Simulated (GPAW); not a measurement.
# SnBr2 (P-3m1): G0W0 on several meshes in GPAW

How does the mesh move the gap of SnBr2 (P-3m1)?

Program: GPAW 26.7.0. Level of theory: LDA and many-body steps on it, plane waves. Results are calculated unless marked as measured.

**1. The structure**

Symmetry: P-3m1, No. 164, trigonal system. The conventional cell has a = 4.330 Å, b = 4.330 Å, c = 6.560 Å, α = 90.00°, β = 90.00°, γ = 120.00°. Nearest to Sn lie 6 Br at 3.01 Å. Nearest to Br lie 3 Sn at 3.01 Å. Farther neighbours and most contacts between anions are not listed.

Coordinates:

```cif
data_structure
_symmetry_space_group_name_H-M 'P-3m1'
_symmetry_Int_Tables_number 164
_cell_length_a 4.3298
_cell_length_b 4.3298
_cell_length_c 6.5599
_cell_angle_alpha 90.000
_cell_angle_beta 90.000
_cell_angle_gamma 120.000
_cell_volume 106.50
loop_
_atom_site_label
_atom_site_type_symbol
_atom_site_symmetry_multiplicity
_atom_site_Wyckoff_symbol
_atom_site_fract_x
_atom_site_fract_y
_atom_site_fract_z
_atom_site_occupancy
Sn1 Sn 1 b 0.00000 0.00000 0.50000 1
Br1 Br 2 d 0.66667 0.33333 0.24500 1
```

The cell and positions are those that the Materials Project relaxed with its own functionals (PBE, PBE+U or r2SCAN), kept fixed.

**2. Empty states on the mesh, 3×3×2 mesh, 368 bands**

This step: GPAW 26.7.0; DFT, LDA, plane waves, PAW.

The sums over transitions need many empty states on a uniform mesh; this step solves for them.

File run.py:

```python
import json
import numpy as np
from gpaw.mpi import world
from gpaw import GPAW

calc = GPAW('gs.gpw').fixed_density(kpts={'size': (3, 3, 2), 'gamma': True},
    parallel={'domain': 1, 'band': 1},
    txt='nscf.txt')
calc.diagonalize_full_hamiltonian(nbands=368)
calc.write('full.gpw', mode='all')
res = {}
kpts = calc.get_ibz_k_points()
res['kpts'] = kpts
res['eigenvalues'] = [calc.get_eigenvalues(kpt=k) for k in range(len(kpts))]
res['n_electrons'] = calc.get_number_of_electrons()

if world.rank == 0:
    with open('result.json', 'w') as f:
        json.dump(res, f, default=lambda x: x.tolist())
```

Command:

```
> mpirun -n 4 gpaw python run.py
```

Numbers of over 12 decimals in the logs are rounded to 6 here.

The log of the run:

```text
Diagonalizing LCAO Hamiltonian
Converting LCAO to pw mode
convergence criteria:
- Maximum integral of absolute [eigenst]ate change: 4e-08 eV^2 / valence electron
maximum number of iterations: 100

SCF iterations
|iter     |     time |      energy | eigst |  dens |
|iter:   1|  |             | +1.05 |       |
|iter:   2|  |             | -0.38 |       |
|iter:   3|  |             | -1.90 |       |
[...]
|iter:   7|  |             | -6.17 |       |
|iter:   8|  |             | -7.06 |       |
|iter:   9|  |             | -7.77c|       |
SCF steps: 9
  __  _  _
 | _ |_)|_||  |
 |__||  | ||/\| - 26.7.0

Input parameters:
  mode=PW(ecut=450.000000),
  convergence={'density': 1e-06, 'bands': -3},
  gpts=array([24, 24, 35]),
  kpts=MonkhorstPack(size=(3, 3, 2), gamma=True),
  maxiter=100,
  nbands=21,
  occupations=Occupations(name='fermi-dirac', width=0.001, fixmagmom=False),
  parallel={'domain': 1, 'band': 1},
  xc=XC(name='LDA')
Matrix size: 2321x2321
# Writing to full.gpw (mode='all')
  [... matrices ...]

timing:  # [seconds]
  Total: 35.457  # ━━━━━━━━━━━━━━━━━━━━━━━━━━━━━━━━━━━━━━━━━━━━━━━━━━━━━━━━━━
```

Run time: 40 s. Hardware: 4 MPI ranks of Arm Neoverse V1, shared host; peak memory 2 GiB; 2.7 min of CPU time.

Numbers from this step:

* gap: 1.749 eV
* k of the valence top: 0.3333, 0.3333, 0.5
* k of the conduction bottom: 0, 0, 0.5
* least direct gap: 1.950 eV
* k points computed: 6
* lowest point of the top converged band, above the valence top: 123.4684 eV

On this mesh the gap is 1.749 eV.

**3. 3×3×2**

G0W0 replaces the xc potential by the self-energy, built once from these orbitals. Only a window of levels is corrected, while the sums run over the empty bands that the input names.

This step: G0W0 on LDA, plane waves, PAW.

File run.py:

```python
import json
import numpy as np
from gpaw.mpi import world
from gpaw.response.g0w0 import G0W0

gw = G0W0('full.gpw',
    filename='gw',
    kpts=[0, 1, 5],
    bands=(12, 16),
    ecut=39,
    nbands=58,
    integrate_gamma='WS',
    ppa=True)
gw.calculate()
res = {mode: {k: v for k, v in r.items() if k != 'sigma_eskwn'}
       for mode, r in gw.all_results.items()}

if world.rank == 0:
    with open('result.json', 'w') as f:
        json.dump(res, f, default=lambda x: x.tolist())
```

Command:

```
> mpirun -n 4 gpaw python run.py
```

The log of the run:

```text
Using integrator: PointIntegrator
FrequencyGridDescriptor(from 0.000+0.000j to 0.000+27.211j eV, 2 points)
Nonperiodic BCs:  [False False False]
Using integrator: PointIntegrator
FrequencyGridDescriptor(from 0.000+0.000j to 0.000+27.211j eV, 2 points)
Nonperiodic BCs:  [False False False]
  ___  _ _ _
 |   || | | |
 | | || | | |
 |__ ||_____|
 |___|

BZ k-points: Symmetries present (total): 12

  [... matrices ...]
18 k-points: 3 x 3 x 2 Monkhorst-Pack grid + [0.000000,0.000000,1/4]
6 k-points in the irreducible part of the Brillouin zone
       k-points in crystal coordinates                weights
   0:     0.00000000    0.00000000    0.00000000          1/18
   1:     0.00000000    0.00000000    0.50000000          1/18
   2:     0.33333333    0.00000000    0.00000000          6/18
   3:     0.33333333    0.00000000    0.50000000          6/18
   4:     0.33333333    0.33333333    0.00000000          2/18
   5:     0.33333333    0.33333333    0.50000000          2/18

Distributing spins, k-points and bands (1 x 3 x 4) over 4 processes
Number of blocks: 1

Quasi particle states:
k-points (IBZ indices): [0, 1, 5]
Band range: (12, 16)
  [... matrices ...]
Computational parameters:
Plane wave cut-off: 39 eV
Number of bands: 58
Coulomb cutoff: None
Broadening: 0.1 eV

fxc modes: GW
Kernel: RPA
Using Godby-Needs plasmon-pole approximation:
  Fitting energy: i*E0, E0 = 1.000 Hartree
Summing all q:

Calculating screened Coulomb potential
No Coulomb truncation
FrequencyGridDescriptor(from 0.000+0.000j to 0.000+27.211j eV, 2 points)
Removing empty qpoint cache files...

Calculating chi0 body with:
    Ground state adapter containing:
    Number of spins: 1
    Number of kpoints: 18
    Number of irreducible kpoints: 6
    Number of completely occupied states: 14
    Number of partially occupied states: 14
    Occupied states memory: 4.306640625 M / cpu

    Linear response parametrization:
    q_c: [0.0, 0.0, 0.0]
    Number of frequency points: 2
    Planewave cutoff: 39.0
    Number of bands: 58
    Number of planewaves: 55
    Broadening (eta): 1e-06
    comm.size: 4
    kncomm.size: 4
    blockcomm.size: 1

    Memory estimate of potentially large arrays:
        chi0_wGG: 0.092316 M / cpu
Integrating chi0 body.

Symmetries of q_c:
    Direct symmetries (Uq -> q): 12
    Indirect symmetries (TUq -> q): 0
In total 12 allowed symmetries.

  [... matrices ...]
6 groups of equivalent kpoints. 66.666667% reduction.

Integral kind: response function
Integrating chi0 head and wings.

Symmetries of q_c:
    Direct symmetries (Uq -> q): 12
    Indirect symmetries (TUq -> q): 0
In total 12 allowed symmetries.

  [... matrices ...]
6 groups of equivalent kpoints. 66.666667% reduction.

Integral kind: response function wings

Calculating chi0 body with:
    Ground state adapter containing:
    Number of spins: 1
    Number of kpoints: 18
    Number of irreducible kpoints: 6
    Number of completely occupied states: 14
    Number of partially occupied states: 14
    Occupied states memory: 4.306640625 M / cpu

[... the further q-points ...]

Results:
f:      Occupation numbers
eps:     KS-eigenvalues [eV]
vxc:     KS vxc [eV]
exx:     Exact exchange [eV]
sigma:   Self-energies [eV]
dsigma:  Self-energy derivatives
Z:       Renormalization factors
qp:      QP-energies [eV]

k-point 0 (0): (0.000, 0.000, 0.000)                GW
band       f     eps     vxc     exx   sigma  dsigma       Z      qp
                                                                   GW
  12   1.000  -0.017 -16.188 -19.391   2.998  -0.283   0.779  -0.177
  13   1.000   0.110 -14.880 -16.951   2.007  -0.249   0.801   0.059
  14   0.000   3.317 -11.412  -7.128  -2.895  -0.229   0.814   4.447
  15   0.000   4.772 -12.944  -8.316  -2.893  -0.242   0.805   6.168

k-point 1 (1): (0.000, 0.000, 0.500)                GW
band       f     eps     vxc     exx   sigma  dsigma       Z      qp
                                                                   GW
  12   1.000  -0.270 -16.076 -19.426   3.019  -0.283   0.779  -0.527
  13   1.000   1.086 -16.608 -18.466   2.038  -0.255   0.797   1.229
[...]
k-point 2 (5): (0.333, 0.333, 0.500)                GW
band       f     eps     vxc     exx   sigma  dsigma       Z      qp
                                                                   GW
[...]
13   1.000   1.287 -16.915 -18.857   2.143  -0.254   0.798   1.448
  14   0.000   4.705 -12.919  -8.486  -2.816  -0.236   0.809   6.013
  15   0.000   4.705 -12.919  -8.486  -2.816  -0.236   0.809   6.013
```

Elapsed: 13 s, on 4 MPI ranks; peak memory 1.1 GiB.

Numbers from this step:

```
G0W0 gap on the points computed              : 2.681 eV
least direct G0W0 gap on the computed points : 2.899 eV
Z at the valence top                         : 0.7976
Z at the conduction bottom                   : 0.8174
starting gap on the mesh                     : 1.749 eV
k of the valence top                         : 0.3333, 0.3333, 0.5
k of the conduction bottom                   : 0, 0, 0.5
```

The gap on the mesh goes from 1.75 eV to 2.68 eV, a correction of +0.93 eV.

**4. Empty states on the mesh, 3×3×4 mesh, 68 bands**

This step: DFT, LDA, plane waves, PAW.

File run.py:

```python
import json
import numpy as np
from gpaw.mpi import world
from gpaw import GPAW

calc = GPAW('gs.gpw').fixed_density(kpts={'size': (3, 3, 4), 'gamma': True},
    nbands=79,
    convergence={'bands': 68},
    txt='nscf.txt')
calc.write('full.gpw', mode='all')
res = {}
kpts = calc.get_ibz_k_points()
res['kpts'] = kpts
res['eigenvalues'] = [calc.get_eigenvalues(kpt=k) for k in range(len(kpts))]
res['n_electrons'] = calc.get_number_of_electrons()

if world.rank == 0:
    with open('result.json', 'w') as f:
        json.dump(res, f, default=lambda x: x.tolist())
```

Command:

```
> mpirun -n 4 gpaw python run.py
```

The log of the run:

```text
Diagonalizing LCAO Hamiltonian
Converting LCAO to pw mode
convergence criteria:
- Maximum integral of absolute [eigenst]ate change: 4e-08 eV^2 / valence electron
maximum number of iterations: 100

SCF iterations
|iter     |     time |      energy | eigst |  dens |
|iter:   1|  |             | +3.73 |       |
|iter:   2|  |             | +2.45 |       |
|iter:   3|  |             | +1.34 |       |
[...]
|iter:  14|  |             | -6.83 |       |
|iter:  15|  |             | -7.31 |       |
|iter:  16|  |             | -7.78c|       |
SCF steps: 16
  __  _  _
 | _ |_)|_||  |
 |__||  | ||/\| - 26.7.0

Input parameters:
  mode=PW(ecut=450.000000),
  convergence={'bands': 68},
  gpts=array([24, 24, 35]),
  kpts=MonkhorstPack(size=(3, 3, 4), gamma=True),
  maxiter=100,
  nbands=79,
  occupations=Occupations(name='fermi-dirac', width=0.001, fixmagmom=False),
  parallel={},
  xc=XC(name='LDA')
# Writing to full.gpw (mode='all')
  [... matrices ...]

timing:  # [seconds]
  Total: 0.059  # ━━━━━━━━━━━━━━━━━━━━━━━━━━━━━━━━━━━━━━━━━━━━━━━━━━━━━━━━━━━
```

Run time: 20 s. Hardware: 4 MPI ranks; peak memory 0.7 GiB; 79 s of CPU time.

This step gave:

* gap: 1.749 eV
* k of the valence top: 0.3333, 0.3333, 0.5
* k of the conduction bottom: 0, 0, 0.5
* least direct gap: 1.950 eV
* k points computed: 10
* lowest point of the top converged band, above the valence top: 33.73 eV

On this mesh the gap is 1.749 eV.

**5. 3×3×4**

This step: G0W0 on LDA, plane waves, PAW.

File run.py:

```python
import json
import numpy as np
from gpaw.mpi import world
from gpaw.response.g0w0 import G0W0

gw = G0W0('full.gpw',
    filename='gw',
    kpts=[0, 2, 9],
    bands=(12, 16),
    ecut=39,
    nbands=58,
    integrate_gamma='WS',
    ppa=True)
gw.calculate()
res = {mode: {k: v for k, v in r.items() if k != 'sigma_eskwn'}
       for mode, r in gw.all_results.items()}

if world.rank == 0:
    with open('result.json', 'w') as f:
        json.dump(res, f, default=lambda x: x.tolist())
```

Command:

```
> mpirun -n 4 gpaw python run.py
```

The log of the run:

```text
Using integrator: PointIntegrator
FrequencyGridDescriptor(from 0.000+0.000j to 0.000+27.211j eV, 2 points)
Nonperiodic BCs:  [False False False]
Using integrator: PointIntegrator
FrequencyGridDescriptor(from 0.000+0.000j to 0.000+27.211j eV, 2 points)
Nonperiodic BCs:  [False False False]
  ___  _ _ _
 |   || | | |
 | | || | | |
 |__ ||_____|
 |___|

BZ k-points: Symmetries present (total): 12

  [... matrices ...]
36 k-points: 3 x 3 x 4 Monkhorst-Pack grid + [0.000000,0.000000,1/8]
10 k-points in the irreducible part of the Brillouin zone
       k-points in crystal coordinates                weights
   0:     0.00000000    0.00000000    0.00000000          1/36
   1:     0.00000000    0.00000000    0.25000000          2/36
   2:     0.00000000    0.00000000    0.50000000          1/36
[...]
8:     0.33333333    0.33333333    0.25000000          4/36
   9:     0.33333333    0.33333333    0.50000000          2/36

Distributing spins, k-points and bands (1 x 3 x 4) over 4 processes
Number of blocks: 1

Quasi particle states:
k-points (IBZ indices): [0, 2, 9]
Band range: (12, 16)
  [... matrices ...]
Computational parameters:
Plane wave cut-off: 39 eV
Number of bands: 58
Coulomb cutoff: None
Broadening: 0.1 eV

fxc modes: GW
Kernel: RPA
Using Godby-Needs plasmon-pole approximation:
  Fitting energy: i*E0, E0 = 1.000 Hartree
Summing all q:

Calculating screened Coulomb potential
No Coulomb truncation
FrequencyGridDescriptor(from 0.000+0.000j to 0.000+27.211j eV, 2 points)
Removing empty qpoint cache files...

Calculating chi0 body with:
    Ground state adapter containing:
    Number of spins: 1
    Number of kpoints: 36
    Number of irreducible kpoints: 10
    Number of completely occupied states: 14
    Number of partially occupied states: 14
[...]
Memory estimate of potentially large arrays:
        chi0_wGG: 0.092316 M / cpu
Integrating chi0 body.

Symmetries of q_c:
    Direct symmetries (Uq -> q): 12
    Indirect symmetries (TUq -> q): 0
In total 12 allowed symmetries.

  [... matrices ...]
10 groups of equivalent kpoints. 72.222222% reduction.

Integral kind: response function
Integrating chi0 head and wings.

Symmetries of q_c:
    Direct symmetries (Uq -> q): 12
    Indirect symmetries (TUq -> q): 0
In total 12 allowed symmetries.

  [... matrices ...]
10 groups of equivalent kpoints. 72.222222% reduction.

Integral kind: response function wings

Calculating chi0 body with:
    Ground state adapter containing:
    Number of spins: 1
    Number of kpoints: 36
    Number of irreducible kpoints: 10
    Number of completely occupied states: 14
    Number of partially occupied states: 14
    Occupied states memory: 4.306640625 M / cpu

[... the further q-points ...]

Results:
f:      Occupation numbers
eps:     KS-eigenvalues [eV]
vxc:     KS vxc [eV]
exx:     Exact exchange [eV]
sigma:   Self-energies [eV]
dsigma:  Self-energy derivatives
Z:       Renormalization factors
qp:      QP-energies [eV]

k-point 0 (0): (0.000, 0.000, 0.000)                GW
band       f     eps     vxc     exx   sigma  dsigma       Z      qp
                                                                   GW
  12   1.000  -0.017 -16.188 -19.393   2.983  -0.277   0.783  -0.191
  13   1.000   0.110 -14.880 -16.948   1.999  -0.277   0.783   0.056
  14   0.000   3.317 -11.412  -7.119  -2.893  -0.227   0.815   4.458
[...]
k-point 1 (2): (0.000, 0.000, 0.500)                GW
band       f     eps     vxc     exx   sigma  dsigma       Z      qp
                                                                   GW
[...]
k-point 2 (9): (0.333, 0.333, 0.500)                GW
band       f     eps     vxc     exx   sigma  dsigma       Z      qp
                                                                   GW
[...]
14   0.000   4.705 -12.919  -8.498  -2.786  -0.233   0.811   6.030
  15   0.000   4.705 -12.919  -8.498  -2.786  -0.233   0.811   6.030
```

Wall time 24 s (4 MPI ranks); peak memory 1.1 GiB.

This step gave:

* G0W0 gap on the points computed: 2.702 eV
* least direct G0W0 gap on the computed points: 2.916 eV
* Z at the valence top: 0.7987
* Z at the conduction bottom: 0.8187
* starting gap on the mesh: 1.749 eV
* k of the valence top: 0.3333, 0.3333, 0.5
* k of the conduction bottom: 0, 0, 0.5

Against G0W0 in GPAW (3×3×2 mesh, 58 bands, screening to 39 eV, Godby-Needs plasmon pole), the gap moves by +0.022 eV.

**6. The runs together**

Times are wall times on 4 MPI ranks of Arm Neoverse V1, shared host, good to a factor of about two.

| run | mesh | bands | screening cutoff (eV) | DFT gap (eV) | gap on the mesh (eV) | direct (eV) | time |
| --- | --- | --- | --- | --- | --- | --- | --- |
| 3×3×2 | 3×3×2 | 58 | 39 | 1.749 | 2.681 | 2.899 | 13 s |
| 3×3×4 | 3×3×4 | 58 | 39 | 1.749 | 2.702 | 2.916 | 24 s |

**7. What came out**

| Item | Value |
| --- | --- |
| 3×3×2 | 2.681 eV |
| 3×3×4 | 2.702 eV |
| known limits | not at the basis limit; no spin-orbit coupling; coarse k mesh |

In words: 3×3×4: +0.022 eV against 3×3×2. Bands and cutoff are finite, so the gap is not at the basis limit. The miss can reach some tenths of an eV and take either sign; the mesh is an error of its own. These stock PAW sets were not made for GW; the filled d or f shell of Br lies in the frozen core, which bears on start and correction. In the G0W0 runs levels were corrected at 3 k points alone, so a gap called «on the mesh» is the least over those, and an edge elsewhere would be missed. The 3×3×2 mesh is coarse for this cell, which bears on the long-range parts of exchange and screening. Mesh or cutoff lie under what a gap needs, so these runs test behaviour and cost; their gaps are not to be quoted. The many-body steps are scalar-relativistic: spin-orbit coupling is not in them.

[Paths, hosts, dates, memory and timing lines, banners, echoed tables and standing remarks are left out of the program output.]

[Logs are printed without paths, hosts, clocks, repeated set-up lines and the standing remarks that a program may print on its own settings, such as how far it seeks lower states.]

[Runs of the session that timed out or met a known fault of the program may be left out.]

[Hosts, paths, dates, database ids (printed as entryN), source tags and the programs' standing remarks are cut or masked in the printed files.]
